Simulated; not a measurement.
# ZnO (P6_3mc): O_i (6-fold void), q = 0, part 2 of 2

Wanted: the geometry of O_i (6-fold void) at charge 0 in ZnO (P6_3mc), and the states that it brings. We take a cell of 72 host atoms with 1 O put in.

Plane-wave PAW DFT, r2SCAN; relaxation and single points of a defect supercell.

So far: The starting structure; Geometry, r2SCAN.

## Step 3: Single point

Level of this step: plane-wave PAW DFT, r2SCAN; single point of a neutral defect supercell on the structure relaxed with r2SCAN; PAW set soft_1.

Defect states can disperse in a cell of this size, so the energy is taken again at a 2×2×2 shifted mesh, on the relaxed structure. This run also reports how far each state near the gap is spread, and the spin density at the nuclei.

The sampling is now a 2×2×2 shifted mesh.

Contents of q0_M2.point/input.yaml:

```yaml
crystal:
  checkpoint: "../q0_M2.relax.run"
  host: checkpoint
basis:
  ecutwfc: 500
  xc_grid: 2
hamiltonian:
  xc: r2scan
  pseudopotentials: { kind: paw, paw: { folder: soft_1 } }
kpoints:
  mp_grid: { grid: [2, 2, 2], shift: [0.5, 0.5, 0.5] }
magnetization:
  spin_polarized: true
  initial_magnetization: 2
  spin_locking: { lock_magnetization: hard }
scf:
  occupations: { method: fermi_dirac, width: 0.01 }
  max_iter: 80
output:
  forces: true
  eigenvalues: true
  charged_corrections:
    epsilon: [5.3, 5.3, 5.34]
    static_epsilon: [10.07, 10.07, 10.93]
    defect_position: [0.719085, 0.771503, 0.345078]
  eigenstates: { localisation: true }
  populations: true
  efg: {}
  band_densities: [{ bands: [v1, v1] }, { bands: [c1, c1] }]
  write_density: true
  write_potential: true
  volumetric_format: npy
checkpoint:
  read: "../q0_M2.relax.run"
  write: "../q0_M2.point.run"
  compress: false
  write_wavefunctions: false
  write_every: 100000
```

The run is started by

```sh
$ dft run input.yaml --threads 4 --pin off --max-ram 15073MiB --backend cpu --events-out ev --progress --plain --runs-dir out
```

Numbers of over 12 decimals in the logs are rounded to 6 here.

Log:

```text
[...]
crystal.checkpoint: the structure is that of <dir>, a `relax` run, at its step 11: its result, under r2scan at a charge of 0 e; 73 atoms read, 0 with a starting moment; crystal.structure_sha256 for this input is
[...]
Crystal: 73 atoms, lattice volume = 850.248 Å³
Basis set: ecut = 500 eV, 21561 PW (Γ), exchange–correlation on 144×144×160 points (8 copies of the dense FFT grid, shifted against one another)
Bands: 401, of which v1, the nominal top of the filled ones, is band 327 counted from 1 (326 counted from 0)
Symmetry: 1 space group operations
[...]
k-points: 4 of 8 (time reversal used)
[...]
Stability of the state it starts from, as read at its close in the collinear treatment: not read, because the mixer in use, unlike msr1, does not test its closes by its own steps (another_mixer); its run was given moments
Starting moments: Σ|m| = 2 μB on 73 of 73 sites; this step starts from the density that it was given
[...]
SCF iter  11: F=-140780.441883 eV  HF=-140780.441883 eV  |F-HF|=1.05e-8  |Δ(HF+E_count)|=   5.72e-8  Δρ=2.19e-6 (↑1.79e-6 ↓2.19e-6)  dr2=6.13e-8  dr2_τ=8.16e-10  dr2_m=1.33e-9  M=2.000 μB ∫|m|=2.313 μB  ethr=1.53e-11  ⟨swp⟩=8.9  Hψ=19512  notcnv=0
SCF 1 converged in 11 iterations: F = -140780.441883 eV  dr2 = 6.13e-8
[...]
this state was not tested for a lower state beside it, because the mixer in use, unlike msr1, does not test its closes by its own steps (another_mixer; see scf.mixing.algorithm and scf.lower_state_search)
SCF converged after 11 iterations
Magnetization: 2.0000 μB (328.0000 up, 326.0000 down)
Absolute magnetization: 2.3275 μB (∫|ρ↑−ρ↓|, with the PAW one-centre terms)
[...]
Per-site moments (μB) at R_I (Å): [(0.000922954, 0.810846), (0.000462124, 0.810348), (0.00560722, 0.804540), [... 70 left out ...]
Free energy (F): -140780.441883 eV
[...]
Internal energy: -140780.441883 eV  (E = F + TS)
E sigma→0 (E₀):  -140780.441883 eV
Fermi energy:    7.276174 (↑ 8.004414, ↓ 7.276174) eV
[...]
--- Forces (eV/Å), atoms counted from 1 ---
  atom   1  Zn    -0.01512196     0.01205768     0.01008316
  atom   2  Zn     0.01380515     0.00098857     0.01681018
  [... 30 atoms left out ...]
  atom  33  Zn    -0.01911124     0.01016925     0.00790083
  [... 4 atoms left out ...]
  atom  38  Zn     0.00392641     0.00109039     0.00432023
  [... 2 atoms left out ...]
  atom  41  Zn    -0.00971810    -0.01498856     0.01403316
  [... 1 atom left out ...]
  atom  43  O     -0.05379080     0.01903897     0.01924831
  [... 18 atoms left out ...]
  atom  62  Zn     0.00429327     0.00234877     0.00116011
  [... 2 atoms left out ...]
  atom  65  Zn    -0.00423710    -0.00322105     0.02161997
  [... 1 atom left out ...]
  atom  67  O      0.00811026    -0.02486154    -0.01070418
  atom  68  O     -0.00961367    -0.03487238     0.01718416
  [... 1 atom left out ...]
  atom  70  Zn     0.00002413    -0.00635856     0.00656478
  [... 2 atoms left out ...]
  atom  73  O      0.05543164     0.03651255    -0.05847106
  max |Σ_I F_I| component: 7.36e-3 eV/Å
--- PAW observables at the nuclei: V_zz in 10²¹ V/m², potentials from the cell's mean, atoms counted from 1 ---
  [... 64 lines on atoms farther from the defect left out ...]
  atom  33  Zn V_zz =    +1.143927   η = 0.7973   by run symmetry: allowed
            electrostatic potential = -3946.023343 V   contact ρ = 169862.128469 e/Å³   contact ρ_s (e/Å³): all electrons -0.260610, valence -0.249747
  [... 8 lines on atoms farther from the defect left out ...]
  atom  38  Zn V_zz =    +1.655913   η = 0.8180   by run symmetry: allowed
[...]
atom  41  Zn V_zz =    -3.929315   η = 0.7846   by run symmetry: allowed
[...]
atom  43  O  V_zz =    +2.519061   η = 0.8665   by run symmetry: allowed
[...]
atom  62  Zn V_zz =    +1.609390   η = 0.9344   by run symmetry: allowed
[...]
atom  65  Zn V_zz =    -3.659059   η = 0.7824   by run symmetry: allowed
[...]
atom  67  O  V_zz =    -1.989193   η = 0.8988   by run symmetry: allowed
[...]
atom  68  O  V_zz =    +4.382427   η = 0.0243   by run symmetry: allowed
[...]
atom  70  Zn V_zz =    +1.630603   η = 0.6799   by run symmetry: allowed
[...]
atom  73  O  V_zz =   -14.677097   η = 0.0925   by run symmetry: allowed
[...]
--- Band table (eV; the first three rows and the last of 8) ---
[...]
[... further k-points left out ...]
--- Löwdin populations: 73 sites ---
  site symbol       q [e]    m [muB]
     0     Zn     10.5173     0.0003
     1     Zn     10.5166    -0.0001
  [... 30 atoms left out ...]
    32     Zn     10.5133    -0.0024
  [... 4 atoms left out ...]
    37     Zn     10.5155    -0.0020
  [... 2 atoms left out ...]
    40     Zn     10.4600     0.0384
  [... 1 atom left out ...]
    42      O      7.2216     0.1947
  [... 18 atoms left out ...]
    61     Zn     10.5163    -0.0019
  [... 2 atoms left out ...]
    64     Zn     10.4621     0.0367
  [... 1 atom left out ...]
    66      O      7.2362     0.1661
    67      O      7.1559     0.3353
  [... 1 atom left out ...]
    69     Zn     10.5085    -0.0012
  [... 2 atoms left out ...]
    72      O      6.7822     0.9014
  spilling = 0.009042 (of n_electrons = 654.000000)
--- Band densities, each state counted as filled ---
  window                                       electrons  max residual (eV)  cut levels
  bands: [v1, v1]                    1.000000 + 1.000000             1.7e-4           0
  bands: [c1, c1]                    1.000000 + 1.000000             3.1e-4           0
```

The job ended after 7.8 min (4 threads of Arm Neoverse V2, shared host; peak memory 8.3 GiB).

Under r2SCAN at a 2×2×2 shifted mesh the largest force component on this structure is 0.06 eV/Å.

States next to the filling edge at the first k-point, on the run's own zero (eigenstates.tsv). The participation number counts the atoms that a state is spread over, of 73; bands count from 0.

| spin | band | energy (eV) | occupation | participation | largest share on | share |
| --- | --- | --- | --- | --- | --- | --- |
| down | 320 | 6.567 | 1.00 | 58.8 | O60 | 0.03 |
| down | 321 | 6.584 | 1.00 | 55.5 | O7 | 0.04 |
| down | 322 | 6.607 | 1.00 | 58.0 | O60 | 0.04 |
| down | 323 | 6.737 | 1.00 | 61.1 | O35 | 0.03 |
| down | 324 | 6.797 | 1.00 | 60.4 | O36 | 0.04 |
| down | 325 | 6.985 | 1.00 | 9.8 | O73 | 0.27 |
| down | 326 | 7.566 | 0.00 | 7.1 | O73 | 0.31 |
| down | 327 | 7.712 | 0.00 | 4.3 | O73 | 0.42 |
| down | 328 | 9.717 | 0.00 | 71.2 | O28 | 0.02 |
| down | 329 | 10.570 | 0.00 | 59.1 | Zn61 | 0.02 |
| down | 330 | 10.652 | 0.00 | 59.0 | O72 | 0.03 |
| up | 322 | 6.543 | 1.00 | 56.8 | O67 | 0.03 |
| up | 323 | 6.569 | 1.00 | 55.7 | O35 | 0.04 |
| up | 324 | 6.633 | 1.00 | 41.9 | O73 | 0.08 |
| up | 325 | 6.695 | 1.00 | 37.1 | O67 | 0.08 |
| up | 326 | 6.741 | 1.00 | 56.7 | O36 | 0.04 |
| up | 327 | 6.813 | 1.00 | 53.4 | O43 | 0.05 |
| up | 328 | 9.693 | 0.00 | 71.2 | O28 | 0.02 |
| up | 329 | 10.545 | 0.00 | 59.1 | Zn17 | 0.02 |
| up | 330 | 10.614 | 0.00 | 59.1 | O72 | 0.03 |
| up | 331 | 10.859 | 0.00 | 69.0 | O8 | 0.02 |
| up | 332 | 11.456 | 0.00 | 56.8 | O27 | 0.03 |

Under r2SCAN at the first k-point of a 2×2×2 shifted mesh, the highest filled state is spin down, spread over 10 of 73 atoms, and the lowest empty one, 0.58 eV above it, is spin down, spread over 7 of 73 atoms.

Valence electrons by atom (Löwdin), nearest atoms first, with the excess over far atoms of the same element, which can also hold differences between inequivalent host sites (the log counts sites from 0):

| atom | distance from the centre (Å) | electrons | excess |
| --- | --- | --- | --- |
| O73 | 0.56 | 6.782 | -0.532 |
| Zn70 | 1.76 | 10.509 | -0.008 |
| Zn65 | 1.91 | 10.462 | -0.054 |
| Zn41 | 1.92 | 10.460 | -0.057 |
| O68 | 2.09 | 7.156 | -0.159 |
| O43 | 2.13 | 7.222 | -0.093 |
| O67 | 2.14 | 7.236 | -0.078 |
| Zn33 | 2.78 | 10.513 | -0.003 |

The largest moments in the atoms' spheres: O73 0.79, O68 0.30, O43 0.17, O67 0.15, Zn41 0.08, Zn65 0.08 μB.

Isotropic hyperfine couplings from the contact spin densities (Fermi contact term with core polarisation, no dipolar part), the largest:

| atom | isotope | distance from the centre (Å) | contact spin density (e/Å³) | A (MHz) |
| --- | --- | --- | --- | --- |
| O73 | 17O | 0.56 | 0.794 | -35.7 |
| O68 | 17O | 2.09 | 0.746 | -33.5 |
| Zn41 | 67Zn | 1.92 | -1.51 | -31.4 |
| Zn65 | 67Zn | 1.91 | -1.47 | -30.4 |
| O43 | 17O | 2.13 | 0.369 | -16.6 |
| O67 | 17O | 2.14 | 0.299 | -13.4 |
| Zn70 | 67Zn | 1.76 | -0.453 | -9.4 |
| Zn66 | 67Zn | 3.84 | -0.284 | -5.9 |
| Zn49 | 67Zn | 3.05 | -0.266 | -5.5 |
| Zn33 | 67Zn | 2.78 | -0.261 | -5.4 |

Spin density in the ac plane at fractional y = 0.772, through the centre, with atoms of Zn and O within 0.45 Å of it.

Values in e/Å³, 13 rows by 16 columns, each cell a mean:
```
 0.00  0.00  0.00  0.00  0.00  0.00  0.00  0.00  0.00  0.00  0.00  0.00  0.00  0.00  0.00  0.00
 0.00  0.00  0.00  0.00  0.00  0.00  0.00  0.00  0.00  0.00  0.00  0.00  0.00  0.00  0.00  0.00
 0.00  0.00  0.00  0.00  0.00  0.00  0.00  0.00  0.00  0.00  0.00  0.00  0.00  0.00  0.00  0.00
 0.00  0.00  0.00  0.00  0.00  0.00  0.00  0.00  0.00  0.00  0.00  0.00  0.00  0.00  0.00  0.00
 0.00  0.00  0.00  0.00  0.00  0.00  0.00  0.00  0.00  0.00  0.00  0.00  0.00  0.00  0.00  0.00
 0.00  0.00  0.00  0.00  0.00  0.00  0.00  0.00  0.01  0.00  0.00  0.00  0.00  0.00  0.01  0.01
 0.00  0.00  0.00  0.01  0.01  0.00  0.00  0.04  0.15  0.05  0.00  0.00  0.00  0.01  0.11  0.07
 0.00  0.00  0.01  0.02  0.01  0.00  0.00  0.01  0.17  0.12  0.00  0.00  0.00  0.03  0.20  0.03
 0.00  0.00  0.00  0.00  0.00  0.00  0.00  0.00  0.00  0.00  0.04  0.15  0.07  0.00  0.00  0.00
 0.00  0.00  0.00  0.00  0.00  0.00  0.00  0.00  0.15  0.12  0.01  0.09  0.03  0.04  0.20  0.02
 0.00  0.00  0.00  0.00  0.00  0.00  0.00  0.00  0.01  0.01 -0.01  0.00 -0.01  0.00  0.02  0.00
 0.00  0.00  0.00  0.00  0.00  0.00  0.00  0.00  0.00  0.00  0.00  0.00  0.00  0.00  0.00  0.00
 0.00  0.00  0.00  0.00  0.00  0.00  0.00  0.00  0.00  0.00  0.00  0.00  0.00  0.00  0.00  0.00
```
Columns run along a (9.7 Å), rows up along c (10.4 Å). Atoms in or near the plane, at fractional coordinates: Zn at (0.22, 0.25), O at (0.22, 0.44), Zn at (0.22, 0.76), O at (0.22, 0.95), Zn at (0.55, 0.25), O at (0.54, 0.45), Zn at (0.55, 0.75), O at (0.55, 0.94), Zn at (0.89, 0.25), O at (0.91, 0.45), Zn at (0.89, 0.75), O at (0.89, 0.94).

Electrostatic potential energy in the ac plane at fractional y = 0.772, through the centre, with atoms of Zn and O within 0.45 Å of it. With pseudopotentials it is smooth inside the atoms' cores, unlike the true potential.

Ten even steps from '0' (-51 eV) to '9' (12 eV), each cell a mean:
```
999973359999974369988974359
999963259999962259999963249
999997689999985579999986579
999997789999998899999998899
999852147999963358999964358
999830016999830016999830016
999851037999840027999840026
999986679999975469999975468
999999999999999999999999999
999999999999999999999999999
999999999999999999989999999
999998899999986799877998679
999974359999842379877995236
999963249999842389999995337
999996589999987899989998789
999998889999998889756998789
999963248999852258767862247
999830016999720016999830015
999840027999840037999841026
999986579999986579999986579
999999999999999999999999999
999999999999999999999999999
999999999999999999999999999
988998799988999899988999899
```
Columns run along a (9.7 Å; values clipped at the 3rd and 97th percentile), rows up along c (10.4 Å). Atoms in or near the plane, at fractional coordinates: Zn at (0.22, 0.25), O at (0.22, 0.44), Zn at (0.22, 0.76), O at (0.22, 0.95), Zn at (0.55, 0.25), O at (0.54, 0.45), Zn at (0.55, 0.75), O at (0.55, 0.94), Zn at (0.89, 0.25), O at (0.91, 0.45), Zn at (0.89, 0.75), O at (0.89, 0.94).

Valence density in the ac plane at fractional y = 0.772, through the centre, with atoms of Zn and O within 0.45 Å of it. It is the smooth field of the valence electrons, not physical close to the nuclei.

Ten steps, logarithmic in the rise over the least value, from '0' (0 e/Å³) to '9' (29 e/Å³), each cell a mean:
```
111136642111135642111135642
000146652000146652100146652
000024431000134531000124531
000012210000012210000012210
000025641000024421000024431
000149962100148962000148962
111136752111148852111137862
111112211111113321111113321
000000000000000000010000000
000000000000000000000000000
000000000000001100000000110
100113321000134321111113432
100135642101356631111125664
100146652000256531111124663
000024431000123311222112332
000012210000012111344211210
000025531000125532343225641
000148962000159952122148972
111137852111147841111137852
111112211111112210000012211
000000000000000000000000000
000000000000000000000000000
000000000000000000000000000
111123321111112211011012221
```
Columns run along a (9.7 Å), rows up along c (10.4 Å). Atoms in or near the plane, at fractional coordinates: Zn at (0.22, 0.25), O at (0.22, 0.44), Zn at (0.22, 0.76), O at (0.22, 0.95), Zn at (0.55, 0.25), O at (0.54, 0.45), Zn at (0.55, 0.75), O at (0.55, 0.94), Zn at (0.89, 0.25), O at (0.91, 0.45), Zn at (0.89, 0.75), O at (0.89, 0.94).

From the caveats of place-levels on the r2SCAN run of this state at a 2×2×2 shifted mesh, each cut to its opening words:

- charge 0 (2 μB): its displacements don't fall off away from the defect: farther atoms stand 0.035 Å off the host's places
- charge 0 (2 μB): flagged: stability check not made

## Step 4: Results

```yaml
charge: 0
total_moment: 2.00 μB, locked in the input
energy_over_the_lowest_state_of_this_charge_uncorrected: 1.24 eV
energy_gained_in_the_first_finished_relaxation_of_this_state_as_set_up: 3.18 eV, from the start as set up
largest_displacement_from_the_places_given_at_the_start: 0.56 Å
neighbours_of_o73: Zn 1.92, Zn 1.93, Zn 2.21, Zn 2.23, O 2.28, O 2.30, O 2.33 Å
highest_filled_state_at_the_first_k_point: spin down, spread over 10 of 73 atoms
lowest_empty_state_at_the_first_k_point: 0.58 eV above it, spin down, spread over 7 of 73 atoms
largest_moment_in_an_atom_s_sphere: 0.79 μB on O73
largest_contact_hyperfine_coupling: -36 MHz (17O, O73)
```

**Reading.** At charge 0 the cell relaxes by 3.18 eV from its start (a figure that depends in part on that start) in its first finished relaxation; after the last one (r2SCAN) atoms stand up to 0.56 Å from the places given at the start; at the first k-point the highest filled state is spread over 10 of 73 atoms and the lowest empty one lies 0.58 eV above it. place-levels (r2SCAN) holds charge 0 at 0 μB (lowest) and 2 μB (1.24 eV over the lowest), and puts (+1/0) at -0.01 eV (with band filling) and (0/−1) at 1.86 eV (no change of the lowest state) above the valence top, with a gap of 1.23 eV. Another run of this charge, with another spin or start, lies 1.24 eV lower under r2SCAN at a 2×2×2 shifted mesh, so this is not the ground state. The energy fell by 3.181 eV from the randomly displaced start; against the sites as typed, O73 ends farthest off, by 0.56 Å, once the mean shift is taken out. Keep in mind: r2SCAN makes the gap too small and tends to spread out bound carriers.

[Logs are printed without paths, hosts, clocks, repeated set-up lines and the standing remarks that a program may print on its own settings, such as how far it seeks lower states.]

[Hosts, paths, dates, database ids (printed as entryN), source tags and the programs' standing remarks are cut or masked in the printed files.]

[A defect's name tells the site on which it was built; relaxed atoms can leave that site.]

[For some hosts the program warned that the k-mesh of the response run may be too coarse for force constants and the static dielectric constant; such warnings are not shown here.]
